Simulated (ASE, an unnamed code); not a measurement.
# H7C5SNO5 (P2_1/c) (152 atoms): cheaper and dearer calculations compared, part 2 of 3

Aim: see how far forces, energy, pressure and gap of H7C5SNO5 (P2_1/c) (152 atoms) move when the settings change, and what each change costs. A setting counts as converged where the r.m.s. difference of forces stays under 1 % of the r.m.s. force.

unnamed code; Kohn-Sham DFT, PBE+D4, PAW (set soft_2), plane waves.

The cell: 56 H, 40 C, 8 S, 8 N and 40 O. Only the Γ point is sampled in the main run, in a cell whose shortest periodic width is 10 Å.

So far. Step 3 (Support functions high): Forces differ from the reference by 7.9 meV/Å r.m.s., 0.42 % of their size, within a tolerance of 1 %; the energy by -5.0 meV/atom and the pressure by -0.033 GPa. It took 8.1 min and 18 cycles; the reference's time can't be set against it, since the two runs asked for unlike analyses.

### Step 5. Cutoff 350 eV

A lower cutoff means fewer plane waves; the question is what that does to the forces. It goes from 420 to 350 eV.

Input file input.yaml:

```yaml
crystal:
  lattice:
    - [10.4541, 0.0, 0.0]
    - [0.0, 10.7017, 0.0]
    - [-1.54926, 0.0, 13.59139]
  atoms:
    [... the 152 atom lines of step 2 ...]
kpoints:
  mp_grid: { grid: [1, 1, 1] }
hamiltonian:
  xc: pbe
  dispersion: d4
scf:
  occupations: { method: fermi_dirac, width: 0.025 }
output:
  forces: true
  stress: true
  populations: true
  dos:
    method: { smearing: { sigma: 0.08 } }
    de: 0.1
    projected: { site_lists: { C: [C], H: [H], "N": ["N"], O: [O], S: [S] } }
  eigenvalues: true
basis:
  ecutwfc: "350 eV"
```

Launch:

```bash
> dft run input.yaml --threads 8 --pin off --max-ram 15872MiB --backend cpu --events-out ev --progress --plain --runs-dir out
```

Numbers of over 12 decimals in the logs are rounded to 6 here.

Output:

```text
[...]
Crystal: 152 atoms, lattice volume = 1520.559 Å³
Basis set: ecut = 350 eV, 22601 PW (Γ), exchange–correlation on 128×144×180 points (8 copies of the dense FFT grid, shifted against one another)
Bands: 424, of which v1, the nominal top of the filled ones, is band 272 counted from 1 (271 counted from 0)
Symmetry: 1 space group operations
[...]
k-points: 1
[...]
SCF iter   1: F=—  HF=-43899.263440 eV  |F-HF|=—  |Δ(HF+E_count)|=         —  Δρ=6.16e-3  dr2=3.37e-1  ethr=1.77e-3  ⟨swp⟩=5.0  Hψ=1807  notcnv=0  defer=126
[...]
SCF iter   9: F=—  HF=-43899.224107 eV  |F-HF|=—  |Δ(HF+E_count)|=   4.71e-7  Δρ=3.03e-6  dr2=1.43e-7  ethr=1.87e-10  ⟨swp⟩=2.0  Hψ=543  notcnv=0  defer=142
SCF iter  10: F=-43899.224107 eV  HF=-43899.224107 eV  |F-HF|=5.75e-9  |Δ(HF+E_count)|=   6.47e-8  Δρ=1.13e-6  dr2=1.77e-8  ethr=1.84e-11  ⟨swp⟩=16.0  Hψ=2608  notcnv=0
SCF 1 converged in 10 iterations: F = -43899.224107 eV  dr2 = 1.77e-8
[...]
SCF converged after 10 iterations
Free energy (F): -43899.224107 eV
[...]
Internal energy: -43899.224107 eV  (E = F + TS)
E sigma→0 (E₀):  -43899.224107 eV
Fermi energy:    2.690913 eV
[...]
Σ components = -43899.224107   (vs F -43899.224107, Δ=0.00e0)
--- Forces (eV/Å), atoms counted from 1 ---
  atom   1  H      1.93080238     1.05357654     0.13092610
  atom   2  H     -1.94034403     0.47487469    -0.14147584
  atom   3  H      1.53126329     0.34764664     0.33563241
  atom   4  H      0.95145976    -0.63618179    -0.20324026
[...]
atom 152  O     -0.66601938    -3.26973655     0.28336277
  max |Σ_I F_I| component: 2.95e-5 eV/Å
--- Stress (GPa, compression-positive) ---
        7.561713      -0.141361       0.661757
       -0.141362       3.505055       0.802144
        0.661756       0.802144       2.977056
  P = ⅓ Tr σ = 4.6813 GPa (46.813 kbar)
--- Band table (eV) ---
[...]
--- Löwdin populations: 152 sites ---
  site symbol       q [e]
     0      H      0.6335
     1      H      0.6413
     2      H      0.6586
[...]
151      O      6.4210
  spilling = 0.016319 (of n_electrons = 544.000000)
```

It took 15 s on 8 threads of Arm Neoverse V2, shared host; peak memory 1.7 GiB; 1.8 min of CPU time.

Forces differ from the reference by 16 meV/Å r.m.s., 0.86 % of their size, within a tolerance of 1 %; the energy by +37 meV/atom and the pressure by +0.098 GPa.

### Step 6. K-mesh 2×2×2

A denser mesh tests the sampling of the Brillouin zone.

Edit input.yaml of step 5 so:

```diff
@@ -8,3 +8,3 @@
 kpoints:
-  mp_grid: { grid: [1, 1, 1] }
+  mp_grid: { grid: [2, 2, 2] }
 hamiltonian:
@@ -23,3 +23 @@
   eigenvalues: true
-basis:
-  ecutwfc: "350 eV"
```

Output:

```text
[...]
Crystal: 152 atoms, lattice volume = 1520.559 Å³
Basis set: ecut = 420 eV, 29711 PW (Γ), exchange–correlation on 144×144×192 points (8 copies of the dense FFT grid, shifted against one another)
Bands: 424, of which v1, the nominal top of the filled ones, is band 272 counted from 1 (271 counted from 0)
Symmetry: 1 space group operations
[...]
k-points: 8
[...]
SCF iter   1: F=—  HF=-43904.980574 eV  |F-HF|=—  |Δ(HF+E_count)|=         —  Δρ=4.25e-3  dr2=2.74e-1  ethr=1.77e-3  ⟨swp⟩=5.0  Hψ=14510  notcnv=0  defer=1028
[...]
SCF iter   9: F=—  HF=-43904.904273 eV  |F-HF|=—  |Δ(HF+E_count)|=   2.21e-7  Δρ=2.83e-6  dr2=1.14e-7  ethr=2.21e-10  ⟨swp⟩=2.0  Hψ=4352  notcnv=0  defer=1152
SCF iter  10: F=-43904.904273 eV  HF=-43904.904273 eV  |F-HF|=5.67e-9  |Δ(HF+E_count)|=   6.72e-8  Δρ=1.07e-6  dr2=1.71e-8  ethr=1.84e-11  ⟨swp⟩=15.0  Hψ=22165  notcnv=0
SCF 1 converged in 10 iterations: F = -43904.904273 eV  dr2 = 1.71e-8
[...]
SCF converged after 10 iterations
Free energy (F): -43904.904273 eV
[...]
Internal energy: -43904.904273 eV  (E = F + TS)
E sigma→0 (E₀):  -43904.904273 eV
Fermi energy:    2.684483 eV
[...]
Σ components = -43904.904273   (vs F -43904.904273, Δ=0.00e0)
--- Forces (eV/Å), atoms counted from 1 ---
  atom   1  H      1.92787278     1.05616463     0.12655247
  atom   2  H     -1.94067922     0.48043300    -0.13722198
  atom   3  H      1.55170354     0.35155995     0.34418493
  atom   4  H      0.94721029    -0.64046693    -0.20993289
[...]
atom 152  O     -0.64915619    -3.30628211     0.27904069
  max |Σ_I F_I| component: 3.58e-5 eV/Å
--- Stress (GPa, compression-positive) ---
        7.302961      -0.159541       0.651325
       -0.159542       3.372339       0.802953
        0.651324       0.802953       3.069997
  P = ⅓ Tr σ = 4.5818 GPa (45.818 kbar)
--- Band table (eV; the first three rows and the last of 8) ---
[...]
--- Löwdin populations: 152 sites ---
  site symbol       q [e]
     0      H      0.6348
     1      H      0.6426
     2      H      0.6600
[...]
151      O      6.4183
  spilling = 0.016434 (of n_electrons = 544.000000)
```

Elapsed: 3.1 min, on 8 threads; peak memory 12 GiB.

The program notes that it cut back its work space to fit the memory limit.

Forces differ from the reference by 6.8 meV/Å r.m.s., 0.36 % of their size, within a tolerance of 1 %; the energy by -0.51 meV/atom. It took 3.1 min and 10 cycles; the reference's time can't be set against it, since the two runs asked for unlike analyses.

### Step 7. Functional RPBE+D4

This functional strengthens the gradient correction of exchange, which tends to weaken binding against PBE. Besides, the parameters of the dispersion term change with the functional.

This step: Kohn-Sham DFT, RPBE+D4, PAW (set soft_2), plane waves (unnamed code).

Edit input.yaml of step 6 so:

```diff
@@ -8,5 +8,5 @@
 kpoints:
-  mp_grid: { grid: [2, 2, 2] }
+  mp_grid: { grid: [1, 1, 1] }
 hamiltonian:
-  xc: pbe
+  xc: rpbe
   dispersion: d4
```

Output:

```text
[...]
Crystal: 152 atoms, lattice volume = 1520.559 Å³
Basis set: ecut = 420 eV, 29711 PW (Γ), exchange–correlation on 144×144×192 points (8 copies of the dense FFT grid, shifted against one another)
Bands: 424, of which v1, the nominal top of the filled ones, is band 272 counted from 1 (271 counted from 0)
Symmetry: 1 space group operations
[...]
k-points: 1
[...]
SCF iter   1: F=—  HF=-44090.528801 eV  |F-HF|=—  |Δ(HF+E_count)|=         —  Δρ=5.77e-3  dr2=4.17e-1  ethr=1.77e-3  ⟨swp⟩=5.0  Hψ=1845  notcnv=0  defer=131
[...]
SCF iter   9: F=—  HF=-44090.441264 eV  |F-HF|=—  |Δ(HF+E_count)|=   3.02e-7  Δρ=3.21e-6  dr2=1.36e-7  ethr=2.17e-10  ⟨swp⟩=2.0  Hψ=541  notcnv=0  defer=147
SCF iter  10: F=-44090.441264 eV  HF=-44090.441264 eV  |F-HF|=2.68e-9  |Δ(HF+E_count)|=   7.64e-8  Δρ=1.24e-6  dr2=2.09e-8  ethr=1.84e-11  ⟨swp⟩=15.0  Hψ=2914  notcnv=0
SCF 1 converged in 10 iterations: F = -44090.441264 eV  dr2 = 2.09e-8
[...]
SCF converged after 10 iterations
Free energy (F): -44090.441264 eV
[...]
Internal energy: -44090.441264 eV  (E = F + TS)
E sigma→0 (E₀):  -44090.441264 eV
Fermi energy:    2.847552 eV
[...]
Σ components = -44090.441264   (vs F -44090.441264, Δ=0.00e0)
--- Forces (eV/Å), atoms counted from 1 ---
  atom   1  H      1.79760818     1.00309730     0.11196061
  atom   2  H     -1.80821147     0.41557966    -0.12897303
  atom   3  H      1.67246793     0.40673674     0.35500715
  atom   4  H      0.81649729    -0.58868551    -0.23031152
[...]
atom 152  O     -0.88371891    -3.23848130     0.25592249
  max |Σ_I F_I| component: 7.56e-5 eV/Å
--- Stress (GPa, compression-positive) ---
        8.265290      -0.158785       0.708463
       -0.158786       4.169521       0.825932
        0.708462       0.825932       3.303964
  P = ⅓ Tr σ = 5.2463 GPa (52.463 kbar)
--- Band table (eV) ---
[...]
--- Löwdin populations: 152 sites ---
  site symbol       q [e]
     0      H      0.6320
     1      H      0.6399
     2      H      0.6579
[...]
151      O      6.4186
  spilling = 0.016711 (of n_electrons = 544.000000)
```

Run time: 17 s. Hardware: 8 threads; peak memory 2.1 GiB.

Forces differ from the reference by 106 meV/Å r.m.s., 5.7 % of their size; the pressure by +0.66 GPa and the gap by -0.031 eV.

### Step 8. Support functions low

The cell is solved in localised support functions.

This step: Kohn-Sham DFT, PBE+D4, PAW (set soft_2), localised support functions (low) (unnamed code).

input.yaml, the sections that differ from step 7:

```yaml
hamiltonian:
  xc: pbe
  dispersion: d4
scf:
  occupations: { method: fermi_dirac, width: 0.025 }
  eigensolver: { kind: { support_functions: { accuracy: low } } }
  max_iter: 150
output:
  forces: true
  stress: true
  populations: true
  dos:
    method: { smearing: { sigma: 0.1 } }
    de: 0.1
    projected: { site_lists: { C: [C], H: [H], "N": ["N"], O: [O], S: [S] } }
  eigenvalues: true
# crystal, kpoints: as in step 7
```

Output:

```text
[...]
Crystal: 152 atoms, lattice volume = 1520.559 Å³
Basis set: ecut = 420 eV, 29711 PW (Γ), exchange–correlation on 150×150×240 points (8 copies of the dense FFT grid, shifted against one another)
Bands: 327, of which v1, the nominal top of the filled ones, is band 272 counted from 1 (271 counted from 0)
Symmetry: 1 space group operations
k-points: 1
[...]
SCF iter   1: F=—  HF=-43900.410774 eV  |F-HF|=—  |Δ(HF+E_count)|=         —  Δρ=1.25e-1  dr2=2.47e2  ethr=1.00e-1
[...]
SCF iter  11: F=—  HF=-43905.544644 eV  |F-HF|=—  |Δ(HF+E_count)|=   4.03e-3  Δρ=4.00e-5  dr2=4.34e-5  ethr=4.54e-8  κ⁻¹=4.3e-5(r=7)
SCF iter  12: F=-43905.547642 eV  HF=-43905.547640 eV  |F-HF|=1.31e-6  |Δ(HF+E_count)|=   3.00e-3  Δρ=2.00e-5  dr2=1.17e-5  ethr=7.97e-9
SCF 1 converged in 12 iterations: F = -43905.579124 eV  dr2 = 1.17e-5
[...]
SCF converged after 12 iterations
[...]
Free energy (F): -43905.579124 eV
[...]
Internal energy: -43905.579124 eV  (E = F + TS)
E sigma→0 (E₀):  -43905.579124 eV
Fermi energy:    2.688446 eV
[...]
Σ components = -43905.579124   (vs F -43905.579124, Δ=0.00e0)
--- Forces (eV/Å), atoms counted from 1 ---
  atom   1  H      1.90616931     1.04468210     0.12474269
  atom   2  H     -1.91558655     0.46644943    -0.13798348
  atom   3  H      1.57381351     0.36545730     0.34332979
  atom   4  H      0.92011787    -0.62634493    -0.21237607
[...]
atom 152  O     -0.67104335    -3.32930330     0.28539953
  max |Σ_I F_I| component: 2.60e-3 eV/Å
--- Stress (GPa, compression-positive) ---
        7.255717      -0.159829       0.639646
       -0.159830       3.334997       0.803625
        0.639645       0.803626       3.079400
  P = ⅓ Tr σ = 4.5567 GPa (45.567 kbar)
--- Band table (eV) ---
[...]
--- Löwdin populations: 152 sites ---
  site symbol       q [e]
     0      H      0.6345
     1      H      0.6423
     2      H      0.6594
[...]
151      O      6.4183
  spilling = 0.016451 (of n_electrons = 544.000000)
[...]
```

Wall time 1.7 min (8 threads); peak memory 3.5 GiB; 13 min of CPU time.

Keys that differ from the reference: support_functions.accuracy = "low" and scf.max_iter = 150.

Forces differ from the reference by 8.1 meV/Å r.m.s., 0.44 % of their size, within a tolerance of 1 %; the energy by -5.0 meV/atom and the pressure by -0.027 GPa. It took 1.7 min and 12 cycles; the reference's time can't be set against it, since the two runs asked for unlike analyses.

### Step 9. Spin polarised

Spin is switched on, but no starting moments are typed.

This step: Kohn-Sham DFT, PBE+D4, PAW (set soft_2), plane waves (unnamed code).

Edit input.yaml of step 8 so:

```diff
@@ -14,4 +14,3 @@
   occupations: { method: fermi_dirac, width: 0.025 }
-  eigensolver: { kind: { support_functions: { accuracy: low } } }
-  max_iter: 150
+  lower_state_search: "off"
 output:
@@ -25 +24,3 @@
   eigenvalues: true
+magnetization:
+  spin_polarized: true
```

Output:

```text
[...]
Crystal: 152 atoms, lattice volume = 1520.559 Å³
Basis set: ecut = 420 eV, 29711 PW (Γ), exchange–correlation on 144×144×192 points (8 copies of the dense FFT grid, shifted against one another)
Bands: 424, of which v1, the nominal top of the filled ones, is band 272 counted from 1 (271 counted from 0)
Symmetry: 1 space group operations
[...]
k-points: 1
[...]
SCF iter   1: F=—  HF=-43990.026745 eV  |F-HF|=—  |Δ(HF+E_count)|=         —  Δρ=6.28e-2 (↑6.28e-2 ↓6.28e-2)  dr2=2.60e2  dr2_m=0.00e0  M=0.000 μB ∫|m|=0.000 μB  β_m=0.30  ethr=3.10e-3  ⟨swp⟩=5.0  Hψ=1752  notcnv=0  defer=102
[...]
spin=Collinear: Resta preconditioning applied to the charge; magnetization (m = ρ↑ − ρ↓) channel mixes plain (no charge-response kernel on spin).
SCF iter   2: F=—  HF=-43933.608232 eV  |F-HF|=—  |Δ(HF+E_count)|=    5.64e1  Δρ=3.76e-2 (↑3.76e-2 ↓3.76e-2)  dr2=8.60e1  dr2_m=0.00e0  M=0.000 μB ∫|m|=0.000 μB  β_m=0.48  ethr=3.10e-3  ⟨swp⟩=3.0  Hψ=755  notcnv=0  defer=136
SCF iter   3: F=—  HF=-43906.164165 eV  |F-HF|=—  |Δ(HF+E_count)|=    2.74e1  Δρ=1.14e-2 (↑1.14e-2 ↓1.14e-2)  dr2=5.78e0  dr2_m=0.00e0  M=0.000 μB ∫|m|=0.000 μB  β_m=0.54  ethr=3.10e-3  ⟨swp⟩=3.0  Hψ=772  notcnv=0  defer=142
[...]
SCF iter  13: F=—  HF=-43904.826314 eV  |F-HF|=—  |Δ(HF+E_count)|=   7.30e-7  Δρ=2.22e-6 (↑2.22e-6 ↓2.22e-6)  dr2=2.83e-7  dr2_m=0.00e0  M=0.000 μB ∫|m|=0.000 μB  β_m=0.74  ethr=4.78e-10  ⟨swp⟩=2.0  Hψ=544  notcnv=0  defer=144
SCF iter  14: F=-43904.826314 eV  HF=-43904.826314 eV  |F-HF|=4.18e-9  |Δ(HF+E_count)|=   2.63e-7  Δρ=8.33e-7 (↑8.33e-7 ↓8.33e-7)  dr2=3.85e-8  dr2_m=0.00e0  M=0.000 μB ∫|m|=0.000 μB  ethr=1.84e-11  ⟨swp⟩=18.0  Hψ=2979  notcnv=0
SCF 1 converged in 14 iterations: F = -43904.826314 eV  dr2 = 3.85e-8
[...]
SCF converged after 14 iterations
Magnetization: 0.0000 μB (272.0000 up, 272.0000 down)
Absolute magnetization: 0.0000 μB (∫|ρ↑−ρ↓|)
[...]
Per-site moments (μB) at R_I (Å): [(0.0, 0.406824), (0.0, 0.407758), (0.0, 0.452701), (0.0, 0.418976), (0.0, 0.406692), (0.0, 0.413782), (0.0, 0.396356), (0.0, 0.408259), [...]
Free energy (F): -43904.826314 eV
[...]
Internal energy: -43904.826314 eV  (E = F + TS)
E sigma→0 (E₀):  -43904.826314 eV
Fermi energy:    2.688921 eV
[...]
Σ components = -43904.826314   (vs F -43904.826314, Δ=0.00e0)
--- Forces (eV/Å), atoms counted from 1 ---
  atom   1  H      1.92039816     1.05063670     0.12778507
  atom   2  H     -1.92955761     0.47237219    -0.13950594
  atom   3  H      1.56486442     0.36098549     0.34152370
  atom   4  H      0.93333009    -0.63144297    -0.20891411
[...]
atom 152  O     -0.66300498    -3.31662801     0.28648534
  max |Σ_I F_I| component: 4.91e-5 eV/Å
--- Stress (GPa, compression-positive) ---
        7.295605      -0.160974       0.646147
       -0.160974       3.387216       0.803301
        0.646146       0.803301       3.067272
  P = ⅓ Tr σ = 4.5834 GPa (45.834 kbar)
--- Band table (eV) ---
[...]
--- Löwdin populations: 152 sites ---
  site symbol       q [e]    m [muB]
     0      H      0.6344     0.0000
     1      H      0.6422     0.0000
     2      H      0.6593     0.0000
[...]
151      O      6.4184     0.0000
  spilling = 0.016435 (of n_electrons = 544.000000)
```

Wall time 25 s (8 threads); peak memory 3.3 GiB.

The program notes that spin was on with no starting moments.

Keys that differ from the reference: magnetization.spin_polarized = true and scf.lower_state_search = "off".

Forces differ from the reference by 0.014 meV/Å r.m.s., 8.0e-4 % of their size. The run ended on the unpolarised solution; from a start without moments that doesn't show that none is preferred.

Numbers from this run:

* free energy: -43904.8263 eV
* free energy per atom: -288.8475 eV/atom
* SCF cycles: 14
* pressure: 4.583 GPa
* r.m.s. force component: 1.863 eV/Å
* longest force: 11.49 eV/Å
* Fermi energy: 2.689 eV
* gap (highest filled to lowest empty level): 3.263 eV
* spilling of the projection: 0.01644

Length of the force by element:

```
element  coordination  atoms  mean length of the force (eV/Å)  spread  least  most
      C           all     40                             3.53    2.25   1.12  11.5
      H           all     56                             1.59    1.14  0.228  6.85
      N           all      8                             3.57    1.36   1.22  6.28
      O           all     40                             2.55    1.60  0.516  6.78
      S           all      8                             4.58    1.63   3.26  8.70
```

Löwdin charges by element (they lack the spilled electrons, 0.059 e an atom on average):

```
element  coordination  atoms  mean charge (e)  spread   least     most
      C           all     40           0.0132   0.183  -0.210    0.336
      H           all     56            0.295  0.0777   0.204    0.419
      N           all      8          -0.0883  0.0155  -0.112  -0.0616
      O           all     40           -0.688   0.150  -0.814   -0.362
      S           all      8             2.51  0.0251    2.48     2.56
```

States in the cell by windows of 1 eV, zero at the Fermi level; the larger projections on atomic orbitals stand beside the total:

```
from (eV)  to (eV)  total up  total down   O p   C p  H s  N p
      -14      -13       1.0         1.0   1.1   0.0  0.3  0.0
      -13      -12      12.6        12.6   3.1   8.2  2.7  3.8
      -12      -11       9.6         9.6   6.3   2.7  2.3  1.3
      -11      -10       9.8         9.8   2.6   6.4  3.8  3.9
      -10       -9       8.8         8.8   5.9   4.5  2.2  2.0
       -9       -8      15.3        15.3  10.0  10.0  1.9  2.0
       -8       -7      28.1        28.1  19.5  15.8  5.7  2.9
       -7       -6      22.4        22.4  13.1  18.1  5.8  3.8
       -6       -5      21.7        21.7  19.0  12.9  3.9  4.5
       -5       -4      25.5        25.5  38.5   6.4  2.4  0.7
       -4       -3      18.7        18.7  25.1   9.3  0.7  0.5
       -3       -2      26.4        26.4  34.4  14.8  0.1  2.6
       -2       -1       8.0         8.0  14.7   0.8  0.0  0.3
       -1        1       0.0         0.0   0.0   0.0  0.0  0.0
        1        2       3.8         3.8   0.6   5.4  0.0  1.4
        2        3      12.1        12.1   0.9  20.2  0.1  2.0
        3        4       0.2         0.2   0.0   0.1  0.2  0.0
        4        5       3.8         3.8   0.4   0.7  3.2  0.1
```

Between -26 and -14 eV lie 128 more states.

The levels nearest the highest filled one (over half full), pooled over k-points and spins:

```csv
level less the highest filled one (eV),occupation
-0.142,1
-0.142,1
-0.0761,1
-0.0761,1
0,1
0,1
3.26,0
3.26,0
3.52,0
3.52,0
3.59,0
3.59,0
```

[end of part 2 of 3]

[Logs are printed without paths, hosts, clocks, repeated set-up lines and the standing remarks that a program may print on its own settings, such as how far it seeks lower states.]

[Hosts, paths, dates, database ids (printed as entryN), source tags and the programs' standing remarks are cut or masked in the printed files.]
